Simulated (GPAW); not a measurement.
# CrCl3: which magnetic order is lowest

A self-consistent run ends on one state, which hangs on the start. Several orders of CrCl3 are started in GPAW and their energies compared.

Calculated with GPAW 26.7.0; PBE with U = 3.5 eV on Cr d; plane waves with GPAW's PAW setups, scalar-relativistic.

## (1) Starting point

It takes space group R-3 (No. 148, trigonal). The conventional cell has a = 5.996 Å, b = 5.996 Å, c = 17.885 Å, α = 90.00°, β = 90.00°, γ = 120.00°. Nearest to Cr lie 6 Cl at 2.35 Å. Cl has 2 Cr at 2.35 Å nearest. Farther neighbours and most contacts between anions are not listed.

The cell comes from a database of computed structures and need not be the stable phase.

## (2) Start 1: ferro ++

Parallel moments need no larger cell; this start tests for a ferromagnetic state only. A Hubbard term is added for the open shell, at a value in common use.

File order1.py:

```python
import json
import numpy as np
from ase import Atoms
from ase.parallel import paropen, parprint
from gpaw import GPAW

atoms = Atoms(['Cr', 'Cr', 'Cl', 'Cl', 'Cl', 'Cl', 'Cl', 'Cl'],
    cell=[[2.99805503, 1.73092788, 5.96173639],
         [-2.99805503, 1.73092788, 5.96173639],
         [0.0, -3.46185576, 5.96173639]],
    scaled_positions=[[0.33346941, 0.33346941, 0.33346941],
         [0.66653059, 0.66653059, 0.66653059],
         [0.7189922, 0.07437532, 0.43065408],
         [0.92562468, 0.56934592, 0.2810078],
         [0.07437532, 0.43065408, 0.7189922],
         [0.56934592, 0.2810078, 0.92562468],
         [0.2810078, 0.92562468, 0.56934592],
         [0.43065408, 0.7189922, 0.07437532]],
    pbc=True,
    magmoms=[3.0, 3.0, 0.0, 0.0, 0.0, 0.0, 0.0, 0.0])
atoms.calc = GPAW(mode={'name': 'pw', 'ecut': 550},
    xc='PBE',
    kpts={'size': (6, 6, 6), 'gamma': True},
    occupations={'name': 'fermi-dirac', 'width': 0.1},
    convergence={'density': 1e-05, 'energy': 1e-05},
    maxiter=200,
    setups={'Cr': ':d,3.5'},
    symmetry={'tolerance': 1e-4},
    txt='order1.txt')
e = atoms.get_potential_energy(force_consistent=True)
res = {'free_energy': e, 'energy_sigma0': atoms.get_potential_energy(), 'fermi_energy': atoms.calc.get_fermi_level()}
res['moments'] = atoms.get_magnetic_moments().tolist()
res['total'] = atoms.get_magnetic_moment()
parprint('site moments (muB):', np.round(res['moments'], 3))
parprint(f"total moment: {res['total']:.3f} muB")
parprint(f'free energy: {e:.6f} eV')
atoms.calc.write('order1.gpw')
n = atoms.calc.get_pseudo_density()
up, down = (atoms.calc.get_pseudo_density(spin=i) for i in (0, 1))
np.savez('grids.npz', density=n, spin=up - down)
with paropen('results.json', 'w') as f:
    json.dump(res, f)
```

Launch:

```
OMP_NUM_THREADS=1 mpirun -n 4 gpaw python order1.py > order1.log
```

The next run changes these lines of the input before it:

```diff
@@ -19,3 +19,3 @@
     pbc=True,
-    magmoms=[3.0, 3.0, 0.0, 0.0, 0.0, 0.0, 0.0, 0.0])
+    magmoms=[3.0, -3.0, 0.0, 0.0, 0.0, 0.0, 0.0, 0.0])
 atoms.calc = GPAW(mode={'name': 'pw', 'ecut': 550},
@@ -28,3 +28,3 @@
     symmetry={'tolerance': 1e-4},
-    txt='order1.txt')
+    txt='order2.txt')
 e = atoms.get_potential_energy(force_consistent=True)
@@ -36,3 +36,3 @@
 parprint(f'free energy: {e:.6f} eV')
-atoms.calc.write('order1.gpw')
+atoms.calc.write('order2.gpw')
 n = atoms.calc.get_pseudo_density()
```

The next run changes these lines of the input before it:

```diff
@@ -18,4 +18,3 @@
          [0.43065408, 0.7189922, 0.07437532]],
-    pbc=True,
-    magmoms=[3.0, -3.0, 0.0, 0.0, 0.0, 0.0, 0.0, 0.0])
+    pbc=True)
 atoms.calc = GPAW(mode={'name': 'pw', 'ecut': 550},
@@ -28,14 +27,7 @@
     symmetry={'tolerance': 1e-4},
-    txt='order2.txt')
+    txt='nospin.txt')
 e = atoms.get_potential_energy(force_consistent=True)
 res = {'free_energy': e, 'energy_sigma0': atoms.get_potential_energy(), 'fermi_energy': atoms.calc.get_fermi_level()}
-res['moments'] = atoms.get_magnetic_moments().tolist()
-res['total'] = atoms.get_magnetic_moment()
-parprint('site moments (muB):', np.round(res['moments'], 3))
-parprint(f"total moment: {res['total']:.3f} muB")
 parprint(f'free energy: {e:.6f} eV')
-atoms.calc.write('order2.gpw')
-n = atoms.calc.get_pseudo_density()
-up, down = (atoms.calc.get_pseudo_density(spin=i) for i in (0, 1))
-np.savez('grids.npz', density=n, spin=up - down)
+atoms.calc.write('nospin.gpw')
 with paropen('results.json', 'w') as f:
```

Before running: what should come out for the largest site moment?

The site moments add up to 5.71 μB, near the cell's 6.00 μB; the rest lies between the atoms. Symmetry leaves 2 kinds of site among the 8 atoms, and equivalent atoms carry values of equal size. The lowest state found is ferromagnetic, reached from the start ferro ++, with moments up to 2.95 μB.

```
lowest state found                      : ferromagnetic (started as ferro ++)
largest site moment                     : 2.95 μB
next state                              : antiferromagnetic, 15.1 meV a seeded atom higher
run without spin seeds, over the lowest : 3578 meV a seeded atom
```

The next state costs 15 meV a seeded atom. Under a U a spinless open shell is left with part-filled orbitals, which the U penalises, so its energy is no clean measure of what the moments gain. This is the lowest of 3 finished starts, no proof of the ground state.

Measured cost of this study's runs, whether or not they are used above (GPAW, whole script, PBE+U, CrCl3, 8 atoms, k-mesh 6×6×6, cutoff 550 eV): 3 runs, 97 s to 3.2 min each, on 4 MPI ranks of Intel Xeon at 2.70GHz, shared host.

[Logs and program files are shortened in this print: banners, set-up blocks, solver, clock and traceback lines can be left out without a mark of their own.]

[Logs are printed without paths, hosts, clocks, repeated set-up lines and the standing remarks that a program may print on its own settings, such as how far it seeks lower states.]

[Hosts, paths, dates, database ids (printed as entryN), source tags and the programs' standing remarks are cut or masked in the printed files.]

[Where a cell is said to come from a database of computed structures, the database is the Materials Project.]
